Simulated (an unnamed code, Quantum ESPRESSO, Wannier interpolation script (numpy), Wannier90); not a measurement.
# FeGe: anomalous Hall and Nernst conductivities from Wannier functions, part 2 of 2

How large a transverse current does the Berry curvature of FeGe drive, and how does it follow the filling?

Quantum ESPRESSO and Wannier90; PBE, plane waves, spinors with spin–orbit coupling; Wannier interpolation.

So far. Step 9 (Berry-phase sums): On the meshes from coarse to fine the spin Hall component z:xy at 300 K reads 21, 21 and 20 (hbar/e) S/cm. The value is small, and the last step changes it by about 0.7.

The database entry behind the starting cell differs from later determinations by our own check (about 0.2 % short), so it need not match the best structure at ambient conditions.

## Step 9: Berry-phase sums (continued)

Sign(Ω) log10(1 + |Ω|/Å²), Ω along z of the filled states over k along [0.0, 1.0, 0.0] and k along [0.0, 0.0, 1.0].

Values, 12 rows by 16 columns, each cell a mean:
```
-0.30 -0.43  0.03  0.22  0.20  0.11 -0.13  0.00  0.00 -0.13  0.11  0.20  0.22  0.03 -0.43 -0.30
-0.68 -0.78 -0.56 -0.21 -0.04 -0.06 -0.37 -0.19 -0.19 -0.37 -0.06 -0.04 -0.21 -0.56 -0.78 -0.68
-0.52 -0.56 -0.53 -0.36 -0.01  0.08 -0.11  0.03  0.03 -0.11  0.08 -0.01 -0.36 -0.53 -0.56 -0.52
-0.37 -0.37 -0.17  0.36  0.61  0.47  0.22  0.25  0.25  0.22  0.47  0.61  0.36 -0.17 -0.37 -0.37
-0.09  0.16  0.42  0.51  0.49 -0.25 -0.18 -0.11 -0.11 -0.18 -0.25  0.49  0.51  0.42  0.16 -0.09
-0.03  0.02  0.13  0.21  0.23  0.18  0.26  0.22  0.22  0.26  0.18  0.23  0.21  0.13  0.02 -0.03
 0.18  0.17  0.14  0.04 -0.04  0.33  0.21  0.24  0.24  0.21  0.33 -0.04  0.04  0.14  0.17  0.18
 0.16 -0.03 -0.15 -0.22 -0.22  0.47  0.32  0.39  0.39  0.32  0.47 -0.22 -0.22 -0.15 -0.03  0.16
 0.47  0.43  0.09 -0.30 -0.39 -0.11 -0.16 -0.01 -0.01 -0.16 -0.11 -0.39 -0.30  0.09  0.43  0.47
 0.56  0.62  0.63  0.53  0.41  0.35  0.37  0.29  0.29  0.37  0.35  0.41  0.53  0.63  0.62  0.56
 0.62  0.77  0.72  0.55  0.45  0.43  0.48  0.36  0.36  0.48  0.43  0.45  0.55  0.72  0.77  0.62
 0.31  0.53  0.46  0.38  0.32  0.32  0.23  0.21  0.21  0.23  0.32  0.32  0.38  0.46  0.53  0.31
```
Columns: k along [0.0, 1.0, 0.0] from -0.5 to 0.5; rows upwards: k along [0.0, 0.0, 1.0] from -0.5 to 0.5.

Touching points found near the Fermi energy:

| k1 | k2 | k3 | lower band of the model | E - EF (eV) | Chern number (0: line or unresolved) |
| --- | --- | --- | --- | --- | --- |
| 0.4991 | 0.5 | -0.0855 | 51 | 0.089 | 0 |
| 0.2284 | -0.5 | -0.4948 | 51 | 0.04 | 0 |
| -0.1641 | 0.5 | -0.4888 | 51 | 0.068 | 0 |
| -0.1778 | -0.015 | 0.2025 | 48 | 0.151 | 0 |
| -0.5 | 0.2372 | 0.0119 | 47 | -0.128 | 0 |
| 0.4866 | -0.5 | -0.4487 | 51 | -0.105 | 0 |
| 0.5 | 0.2264 | -0.4848 | 51 | 0.042 | 0 |
| 0.5 | -0.1639 | -0.4888 | 51 | 0.068 | 0 |
| 0.011 | 0.5 | 0.2349 | 47 | -0.14 | 0 |
| 0.024 | -0.5 | -0.2096 | 47 | -0.074 | 0 |
| 0 | -0.45 | 0.4591 | 50 | 0.105 | 0 |
| 0.5 | -0.202 | 0.0248 | 47 | -0.079 | 0 |
| -0.1008 | 0.2319 | 0.1174 | 48 | 0.146 | 0 |
| 0.0151 | -0.5 | 0.3436 | 49 | 0.143 | 0 |
| -0.5 | -0.0771 | 0.3453 | 49 | 0.139 | 0 |
| 0.5 | 0.1112 | 0.3377 | 49 | 0.136 | 0 |
| -0.5 | 0.5 | -0.4806 | 49 | -0.162 | 0 |
| -0.5 | -0.3655 | 0.0164 | 49 | 0.129 | 0 |
| -0.386 | 0.5 | 0.0434 | 49 | 0.126 | 0 |
| 0.3411 | 0.2907 | 0.311 | 48 | -0.081 | 0 |
| 0.3436 | -0.5 | 0.1151 | 49 | 0.137 | 0 |
| 0.0462 | 0.5 | -0.3922 | 49 | 0.114 | 0 |
| -0.5 | 0.3436 | 0.0151 | 49 | 0.14 | 0 |
| 0 | 0.4127 | 0.3074 | 50 | 0.194 | 0 |
| -0.5 | 0.0261 | -0.1847 | 47 | -0.081 | 0 |
| 0.3436 | -0.5 | -0.0849 | 49 | 0.146 | 0 |
| -0.5 | 0.2525 | 0.4942 | 49 | -0.198 | 0 |
| -0.5 | -0.0677 | -0.3905 | 49 | 0.126 | 0 |
| -0.2847 | -0.5 | 0.1261 | 49 | 0.169 | 0 |
| 0.2217 | 0.2047 | 0.2212 | 48 | 0.055 | -1 |
| -0.5 | 0.5 | 0.4187 | 48 | -0.182 | 0 |
| 0.3411 | -0.2907 | 0.311 | 48 | -0.081 | 0 |
| 0.2947 | 0.4012 | 0.3316 | 48 | -0.121 | 0 |
| -0.3808 | -0.3805 | -0.2946 | 51 | 0.089 | 0 |
| 0.0997 | -0.2317 | 0.117 | 48 | 0.147 | 0 |
| 0 | 0 | -0.4748 | 47 | 0.07 | 0 |
| -0.2856 | 0.3406 | -0.2973 | 48 | -0.063 | 0 |
| -0.1846 | -0.5 | -0.0738 | 47 | -0.086 | 0 |
| 0.2154 | 0.5 | 0.0432 | 47 | -0.135 | 0 |
| -0.5 | 0.1434 | -0.2847 | 49 | 0.17 | 0 |

## Step 10: Spin Hall conductivity by postw90

postw90 gives one component by its own formula, as a check of size and sign.

Input file w.win:

```
(the same file with)
berry = true
berry_task = shc
shc_method = qiao
berry_kmesh = 12 12 12
shc_alpha = 1
shc_beta = 2
shc_gamma = 3
kubo_adpt_smr = false
kubo_smr_fixed_en_width = 0.02
fermi_energy_min = 16.7160
fermi_energy_max = 18.7160
fermi_energy_step = 0.1
```

On the command line:

```
> OMP_NUM_THREADS=1 mpirun -n 8 postw90.x w > shc.out
```

T = 0 K, mesh [12, 12, 12]. The spin Hall conductivity, z:xy by shift of the Fermi energy, zero at the Fermi energy typed for the model:

```csv
shift of the Fermi energy (eV),"spin Hall conductivity, z:xy ((hbar/e) S/cm)"
-1.000,3.8
-0.900,-75.9
-0.800,-154
-0.700,-342
-0.600,-466
-0.500,-211
-0.400,-123
-0.300,-120
-0.200,-62.2
-0.100,10.8
0.000,22.7
0.100,-2.4
0.200,23.8
0.300,28.8
0.400,23.4
0.500,12.8
0.600,22.2
0.700,6.2
0.800,-19.4
0.900,-7.7
1.000,12
```

The scan is centred on the Fermi energy typed for the model. At zero temperature and on this coarse mesh it is a rough check: at zero shift it gives 22.7, and the dense sum at 300 K gave 20 for this component.

## Step 11: Outcome

| Property | Result |
| --- | --- |
| state | ferromagnetic |
| anomalous Hall conductivity at 300 K (yz, zx, xy) | 0, 0, 111 S/cm |
| anomalous Nernst conductivity at 300 K | 0, 0, -4.5 A/(m K), in doubt |
| spin Hall conductivity z:xy (spin:current,field) at 300 K | 20 (hbar/e) S/cm |
| Wannier functions | 104, miss along the path 16 meV r.m.s. near the Fermi energy |

What this shows: At 300 K the intrinsic Hall conductivity along the spin axis is 111 S/cm (in doubt, see below). The spin Hall conductivity z:xy is 20 (hbar/e) S/cm, a small value. Within ±1.0 eV this spin Hall component is largest in size, about -316, with the Fermi energy shifted by -0.65 eV, and it changes sign in that range; away from zero shift the mesh wasn't checked. In doubt: the Hall value (not converged in the mesh) and the Nernst value (not converged in the mesh). A shift of the Fermi energy by ±0.1 eV moves the largest component between -16.9 and 1899 S/cm, so doping, disorder or another functional can change it much. The curve is so steep there that the model's miss of 16 meV alone stands for about 121 S/cm. The curvature is concentrated in small spots (up to 533 Å² on the map), which is why the sums need dense meshes. The search found 1 touching points with a Chern number within 0.2 eV of the Fermi energy; their charges sum to -1, so the list is not whole. In the results only the spin Hall component with the spin along the moments is given; where spin–orbit splittings are small, it also hangs on the damping of close pairs (0.02 eV here). Only the intrinsic part is computed; wherever there are carriers, scattering adds side-jump and skew parts of either sign. The typed magnetic state was kept; it was not shown to be the lowest, and a real sample may order otherwise.

[Logs and program files are shortened in this print: banners, set-up blocks, solver, clock and traceback lines can be left out without a mark of their own.]

[Logs are printed without paths, hosts, clocks, repeated set-up lines and the standing remarks that a program may print on its own settings, such as how far it seeks lower states.]

[Hosts, paths, dates, database ids (printed as entryN), source tags and the programs' standing remarks are cut or masked in the printed files.]

[Where a cell is said to come from a database of computed structures, the database is the Materials Project.]

[Lattice constants of own cells that a recipe calls measured were typed without a cited source.]

[This study's Quantum ESPRESSO runs used version 7.5.]
